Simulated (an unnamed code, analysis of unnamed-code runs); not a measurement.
# V_Cl under the (001) surface of SrClF: energy against depth

How does the energy of V_Cl change with depth under the (001) face of SrClF? Model: a cell of 48 host atoms with 1 Cl taken out, a symmetric slab with vacuum.

Main program and level: unnamed code; plane-wave PAW DFT, PBE; a slab with vacuum, neutral defects.

### Step 1. Starting point

The cell holds 47 atoms: 16 Sr, 15 Cl and 16 F. Its edges and angles: a = 8.259 Å, b = 8.259 Å, c = 25.000 Å, α = 90.0°, β = 90.0°, γ = 90.0°. It derives from SrClF (space group P4/nmm), repeated 2×2×1. Vacuum lies along c. Nearest the centre at fractional (0.500, 0.750, 0.746): Sr27 at 3.15 Å, Sr4 at 3.15 Å, Sr16 at 3.15 Å, Sr39 at 3.16 Å, F12 at 3.32 Å, F22 at 3.32 Å, F46 at 3.32 Å, F23 at 3.32 Å.

Structure file:

```xyz
47
Lattice="8.2593 0.0000 0.0000 0.0000 8.2593 0.0000 0.0000 0.0000 25.0000" Properties=species:S:1:pos:R:3
Sr    4.1311    2.0596    7.5117
Sr    2.0662    4.1253   10.3579
Sr    4.1285    2.0667   14.6328
Sr    2.0639    4.1332   17.4763
Cl    2.0680    4.1212    6.3310
Cl    4.1294    2.0620   11.4689
Cl    2.0649    4.1297   13.5222
Cl    4.1296    2.0671   18.6597
F     2.0672    2.0601    8.9328
F     4.1307    4.1246    8.9329
F     2.0637    2.0672   16.0568
F     4.1288    4.1325   16.0561
Sr    4.1310    6.1886    7.5121
Sr    2.0666    8.2554   10.3570
Sr    4.1293    6.1966   14.6320
Sr    2.0655    8.2622   17.4773
Cl    2.0696    8.2501    6.3313
Cl    4.1298    6.1931   11.4678
Cl    2.0637    8.2583   13.5214
F     2.0666    6.1892    8.9335
F     4.1315    8.2543    8.9322
F     2.0639    6.1969   16.0560
F     4.1296    8.2619   16.0569
Sr    8.2604    2.0609    7.5131
Sr    6.1951    4.1256   10.3571
Sr    8.2585    2.0665   14.6319
Sr    6.1932    4.1352   17.4776
Cl    6.1973    4.1228    6.3302
Cl    8.2597    2.0633   11.4686
Cl    6.1929    4.1295   13.5204
Cl    8.2564    2.0631   18.6595
F     6.1953    2.0603    8.9335
F     8.2607    4.1249    8.9335
F     6.1934    2.0687   16.0555
F     8.2581    4.1311   16.0573
Sr    8.2613    6.1903    7.5125
Sr    6.1959    8.2550   10.3564
Sr    8.2579    6.1961   14.6329
Sr    6.1954    8.2658   17.4777
Cl    6.2022    8.2527    6.3307
Cl    8.2595    6.1918   11.4684
Cl    6.1943    8.2590   13.5204
Cl    8.2578    6.1971   18.6582
F     6.1959    6.1893    8.9329
F     8.2613    8.2549    8.9340
F     6.1932    6.1980   16.0566
F     8.2592    8.2617   16.0555
```

The cell's shortest repeat is 8.3 Å.

### Step 2. The clean slab

The slab is cut stoichiometric, symmetric and without a dipole, at the in-plane lattice of the database's bulk structure, and all its atoms relax. Miller indices refer to pymatgen's conventional standard cell, whose axes can be ordered otherwise than in the space-group symbol.

Contents of slab/input.yaml:

```yaml
crystal:
  lattice:
    - [4.129627, 0.0, 0.0]
    - [0.0, 4.129627, 0.0]
    - [0.0, 0.0, 25.0]
  atoms:
    - { symbol: Sr, position: [1.0, 0.5, 0.3045149] }
    - { symbol: Sr, position: [0.5, 1.0, 0.4164207] }
    - { symbol: Sr, position: [1.0, 0.5, 0.5835793] }
    - { symbol: Sr, position: [0.5, 1.0, 0.6954851] }
    - { symbol: Cl, position: [0.5, 1.0, 0.2613729] }
    - { symbol: Cl, position: [1.0, 0.5, 0.4595626] }
    - { symbol: Cl, position: [0.5, 1.0, 0.5404374] }
    - { symbol: Cl, position: [1.0, 0.5, 0.7386271] }
    - { symbol: F, position: [0.5, 0.5, 0.3604678] }
    - { symbol: F, position: [1.0, 1.0, 0.3604678] }
    - { symbol: F, position: [0.5, 0.5, 0.6395322] }
    - { symbol: F, position: [1.0, 1.0, 0.6395322] }
basis:
  ecutwfc: 420
  xc_grid: 2
hamiltonian:
  xc: pbe
kpoints:
  mp_grid: { grid: [4, 4, 1] }
scf:
  occupations: { method: fermi_dirac, width: 0.01 }
  max_iter: 100
relax:
  f_tol: 0.01
  max_steps: 100
  random_displacement: { amplitude: 0.03, seed: 9675 }
output:
  forces: true
  eigenvalues: true
```

Command:

```sh
$ dft run input.yaml --threads 4 --pin off --max-ram 18841MiB --backend cpu --events-out ev --progress --plain --runs-dir out
```

Numbers of over 12 decimals in the logs are rounded to 6 here.

The program printed:

```text
[... repeated set-up lines and file paths are left out, and long positions are rounded to six places ...]
The last accepted step is kept in <dir> (removed where the run ends without a failure and the disk answers)
Engine: dft, aarch64-unknown-linux-gnu
Pseudopotentials: kind: paw
Pseudopotential: Sr, paw, valence charge 10, recommended cutoff 420 eV (normal), Sr.paw
Pseudopotential: Cl, paw, valence charge 7, recommended cutoff 420 eV (normal), Cl.paw
Pseudopotential: F, paw, valence charge 7, recommended cutoff 420 eV (normal), F.paw
Functional definition: PBE
  parameter kappa = 0.804
  parameter beta = 0.066725
  exchange = pbe_x(kappa = kappa, mu = beta*pi^2/3)
  correlation = pbe_c(beta = beta)
Crystal: 12 atoms, lattice volume = 426.345 Å³
Basis set: ecut = 420 eV, 8291 PW (Γ), exchange–correlation on 60×60×360 points (8 copies of the dense FFT grid, shifted against one another)
Bands: 60, of which v1, the nominal top of the filled ones, is band 48 counted from 1 (47 counted from 0)
Symmetry: 1 space group operations
k-points: 10 of 16 (time reversal used)
Non-local potential: Sr, projectors of the file, l = 0: 3, l = 1: 2, l = 2: 2
Non-local potential: Cl, projectors of the file, l = 0: 2, l = 1: 2, l = 2: 2
Non-local potential: F, projectors of the file, l = 0: 2, l = 1: 2, l = 2: 1
PAW form: soft (Blöchl's): semilocal exchange-correlation on the pseudo side does not see the compensation charge
PAW one-centre angular grid: Sr, 110 points (default); XC on 64 Gauss nodes
PAW one-centre angular grid: Cl, 110 points (default); XC on 64 Gauss nodes
PAW one-centre angular grid: F, 110 points (default); XC on 64 Gauss nodes
Initial density: superposition of atomic densities (neutral atoms: chi_scale 0, normalization atom), corrected by the library's trained network
Initial wavefunctions: pseudopotential atomic-orbital guess
Functional: x = pbe(κ = 0.804, μ = 0.219515), c = pbe(β = 0.066725)
SCF iter   1: F=—  HF=-21755.828345 eV  |F-HF|=—  |Δ(HF+E_count)|=         —  Δρ=6.15e-4  dr2=3.37e-3  ethr=1.77e-3  ⟨swp⟩=15.2  Hψ=4218  notcnv=0  defer=10
preconditioner: auto → Resta (q_TF=auto, 2.128 Å⁻¹)  ε∞=2.2  [insulator: Δε(μ)=5.681 eV  Ē_g=15.402 eV  σ=0.010 eV  W_gap=1.00  n_scr=60 (ndim 8)  ℏωp=16.9 eV  f_vac=0.425  D(μ)=0.00/eV (n_scr^D=0)  ε∞_Penn≈2.2  vacuum switching on, ρ_ref=1.7e-2 e/Å³]
SCF iter   2: F=—  HF=-21755.831670 eV  |F-HF|=—  |Δ(HF+E_count)|=   3.32e-3  Δρ=4.01e-4  dr2=8.13e-4  ethr=3.51e-6  ⟨swp⟩=4.7  Hψ=1621  notcnv=0  defer=59
SCF iter   3: F=—  HF=-21755.832194 eV  |F-HF|=—  |Δ(HF+E_count)|=   5.23e-4  Δρ=1.92e-4  dr2=1.54e-4  ethr=8.46e-7  ⟨swp⟩=3.4  Hψ=1080  notcnv=0  defer=59
[...]
relax step   2: F+E_penalty+E_count = -21755.89302816 eV  Δ(F+E_penalty+E_count) = -6.065e-2 eV  max|allowed force component| = 1.461e-1 eV/Å  Δτ_max = 0.1916 Å  (7 SCF iters, dr2 threshold 7.51e-6 eV, accepted)
[...]
relax step   5: F+E_penalty+E_count = -21755.90464935 eV  Δ(F+E_penalty+E_count) = -1.057e-7 eV  max|allowed force component| = 8.252e-3 eV/Å  Δτ_max = 0.0000 Å  (3 SCF iters, accepted)
SCF converged after 3 iterations
Free energy (F): -21755.904649 eV
Harris-Foulkes:  -21755.904649 eV  (|F-HF|=1.49e-8)
Internal energy: -21755.904649 eV  (E = F + TS)
E sigma→0 (E₀):  -21755.904649 eV
Fermi energy:    2.070133 eV
--- Per-component energies (eV) ---
  E_band       = -1009.785033
  E_kinetic    = 2454.408148
  E_local      = -47640.621099  (includes V_loc(G=0)·N_el)
  E_nonlocal   = 1215.039371
  E_hartree    = 22464.373573
  E_xc         = -1446.668185
  E_vxc        = -1552.584851  (∫ρ·V_xc dr)
  E_paw        = -14218.090127  (= ΣΔE_a)
  E_vpaw       = -414.784793  (= ΣTr[D̂ρ^β])
  E_aug_tail   = 0.008664  (compensation charges beyond the density's cutoff)
  E_ewald      = 15415.645005
  E_smearing   = -0.000000  (= −TS)
  E_closure    = -0.000000  (closes the sum)
  Σ components = -21755.904649   (vs F -21755.904649, Δ=0.00e0)
--- Forces (eV/Å), atoms counted from 1 ---
  atom   1  Sr    -0.00072907    -0.00019423    -0.00825135
  atom   2  Sr    -0.00043968    -0.00013900    -0.00060369
  atom   3  Sr     0.00031663    -0.00028865     0.00055105
  atom   4  Sr    -0.00030393    -0.00100335     0.00804467
  atom   5  Cl     0.00000526     0.00054018     0.00114147
  atom   6  Cl     0.00014366     0.00004390    -0.00252664
  atom   7  Cl     0.00006053     0.00017444     0.00235131
  atom   8  Cl     0.00053014     0.00006756    -0.00109675
  atom   9  F      0.00004254     0.00013571     0.00154956
  atom  10  F     -0.00029246     0.00021474     0.00160863
  atom  11  F      0.00047082     0.00018219    -0.00135894
  atom  12  F      0.00019384     0.00026458    -0.00140470
  max |Σ_I F_I| component: 4.61e-6 eV/Å
--- Band table (eV; the first three rows and the last of 10) ---
  k-point 0: bands = ["-32.9694", "-32.9694", "-32.8427", "-32.8416", [... 52 left out ...] "6.8613", "6.9789", "7.1211", "7.1685"]
  k-point 1: bands = ["-32.9616", "-32.9615", "-32.8373", "-32.8365", [... 52 left out ...] "6.9790", "6.9799", "7.1846", "7.2221"]
  [... further k-points left out ...]
--- Relaxed structure (5 steps of the walk, 5 accepted, 0 SCFs on fresh bases) ---
  F+E_penalty+E_count = -21755.90464935 eV   max|allowed force component| = 8.252e-3 eV/Å
  atoms:
    - { symbol: Sr, position: [1.000579, 0.499477, 0.300642] }
    - { symbol: Sr, position: [0.500488, 0.999521, 0.414411] }
    - { symbol: Sr, position: [0.999759, 0.499870, 0.585173] }
    - { symbol: Sr, position: [0.499733, 0.999967, 0.698941] }
    - { symbol: Cl, position: [0.500558, 0.999349, 0.253253] }
    - { symbol: Cl, position: [1.000269, 0.499597, 0.458884] }
    - { symbol: Cl, position: [0.499945, 0.999749, 0.540701] }
    - { symbol: Cl, position: [0.999595, 0.499911, 0.746329] }
    - { symbol: F, position: [0.500511, 0.499474, 0.357457] }
    - { symbol: F, position: [1.000536, 0.999483, 0.357456] }
    - { symbol: F, position: [0.499700, 0.499885, 0.642125] }
    - { symbol: F, position: [0.999740, 0.999878, 0.642126] }
```

The job ended after 28 s (4 threads of Arm Neoverse V2, shared host; peak memory 0.91 GiB).

Step by step:

```
step  energy less that of the first step (eV)  largest force component (eV/Å)
   1                                   0.0000                          0.3466
   2                                  -0.0607                          0.1461
   3                                  -0.0714                          0.0575
   4                                  -0.0723                          0.0083
   5                                  -0.0723                          0.0083
```

The atoms that moved most (Å, from the sites as typed, ahead of the random displacement, the mean shift of all atoms taken out):

```
atom      dx      dy      dz  length
 Cl5   0.002  -0.001  -0.198   0.198
 Cl8  -0.002   0.001   0.198   0.198
 Sr4  -0.002   0.001   0.092   0.092
 Sr1   0.002  -0.001  -0.092   0.092
 F10   0.002  -0.001  -0.070   0.070
  F9   0.002  -0.001  -0.070   0.070
 F12  -0.002   0.001   0.070   0.070
 F11  -0.002   0.001   0.070   0.070
```

With the common shift taken out, atoms move by up to 0.20 Å from the bulk-cut sites, and by up to 0.20 Å along the normal.

On a dense mesh the slab's energy differs by under 1 meV an atom, so the sampling is kept; the layers are compared at one sampling, where most of this error should cancel, which was not tested.

### Step 3. Does the supercell reconstruct?

The clean supercell is relaxed from displaced atoms, since a reconstruction that only the larger cell allows would otherwise be counted to the defect.

Contents of pristine.relax/input.yaml:

```yaml
crystal:
  lattice:
    - [8.259254, 0.0, 0.0]
    - [0.0, 8.259254, 0.0]
    - [0.0, 0.0, 25.0]
  atoms:
    - { symbol: Sr, position: [0.50028947, 0.24973852, 0.30064177] }
    - { symbol: Sr, position: [0.25024411, 0.49976045, 0.41441053] }
    - { symbol: Sr, position: [0.49987956, 0.24993487, 0.58517281] }
    - { symbol: Sr, position: [0.24986661, 0.49998347, 0.6989414] }
[... 38 atom lines left out ...]
    - { symbol: Cl, position: [0.74997245, 0.99987474, 0.54070093] }
    - { symbol: Cl, position: [0.99979726, 0.74995535, 0.74632904] }
    - { symbol: F, position: [0.75025538, 0.74973685, 0.35745717] }
    - { symbol: F, position: [1.00026779, 0.99974174, 0.35745649] }
    - { symbol: F, position: [0.74985008, 0.74994232, 0.64212505] }
    - { symbol: F, position: [0.99986977, 0.99993886, 0.64212559] }
basis:
  ecutwfc: 420
  xc_grid: 2
hamiltonian:
  xc: pbe
kpoints:
  mp_grid: { grid: [2, 2, 1] }
scf:
  occupations: { method: fermi_dirac, width: 0.01 }
  max_iter: 80
output:
  forces: true
relax:
  f_tol: 0.015
  max_steps: 80
  random_displacement: { amplitude: 0.05, seed: 9684 }
```

The program printed:

```text
[...]
Crystal: 48 atoms, lattice volume = 1705.382 Å³
Basis set: ecut = 420 eV, 33323 PW (Γ), exchange–correlation on 120×120×360 points (8 copies of the dense FFT grid, shifted against one another)
Bands: 240, of which v1, the nominal top of the filled ones, is band 192 counted from 1 (191 counted from 0)
Symmetry: 1 space group operations
k-points: 4
[...]
SCF iter   1: F=—  HF=-87023.325961 eV  |F-HF|=—  |Δ(HF+E_count)|=         —  Δρ=6.09e-4  dr2=8.50e-3  ethr=1.77e-3  ⟨swp⟩=12.2  Hψ=6247  notcnv=0  defer=65
[...]
SCF iter   6: F=-87023.348129 eV  HF=-87023.348128 eV  |F-HF|=1.07e-6  |Δ(HF+E_count)|=   2.15e-6  Δρ=3.97e-6  dr2=1.80e-7  ethr=3.12e-10  ⟨swp⟩=2.0  Hψ=3100  notcnv=0
SCF 1 converged in 6 iterations: F = -87023.348129 eV  dr2 = 1.80e-7
[...]
- { symbol: Cl, position: [0.500617, 0.749671, 0.458963] }
    - { symbol: Cl, position: [0.250465, 0.999722, 0.541107] }
    - { symbol: Cl, position: [0.500314, 0.749867, 0.746604] }
    - { symbol: F, position: [0.250819, 0.749198, 0.357593] }
    - { symbol: F, position: [0.500831, 0.999229, 0.357538] }
    - { symbol: F, position: [0.250494, 0.750126, 0.642491] }
    - { symbol: F, position: [0.500592, 1.000150, 0.642530] }
[...]
- { symbol: Sr, position: [1.000844, 0.749335, 0.300753] }
    - { symbol: Sr, position: [0.750772, 0.999317, 0.414507] }
    - { symbol: Sr, position: [1.000439, 0.750036, 0.585569] }
    - { symbol: Sr, position: [0.750711, 1.000620, 0.699360] }
    - { symbol: Cl, position: [0.751534, 0.999043, 0.253480] }
    - { symbol: Cl, position: [1.000628, 0.749507, 0.458989] }
    - { symbol: Cl, position: [0.750587, 0.999796, 0.541067] }
    - { symbol: Cl, position: [1.000430, 0.750148, 0.746581] }
    - { symbol: F, position: [0.750778, 0.749206, 0.357569] }
    - { symbol: F, position: [1.000844, 0.999302, 0.357611] }
    - { symbol: F, position: [0.750449, 0.750263, 0.642515] }
    - { symbol: F, position: [1.000600, 1.000125, 0.642473] }
[key lines of the parts left out:]
SCF converged after 3 iterations
Free energy (F): -87023.618398 eV
Fermi energy:    2.070313 eV
```

The job ended after 85 s (4 threads; peak memory 6.5 GiB).

Atoms end at most 0.01 Å from the small cell's positions, so the small cell's structure is at least a local minimum.

(Part 1 of 2 ends here.)

[Logs are printed without paths, hosts, clocks, repeated set-up lines and the standing remarks that a program may print on its own settings, such as how far it seeks lower states.]

[Hosts, paths, dates, database ids (printed as entryN), source tags and the programs' standing remarks are cut or masked in the printed files.]

[Maps of the electrostatic potential energy from the unnamed code leave out the sawtooth potential of an applied field or a dipole correction, so their vacuum need not be flat.]
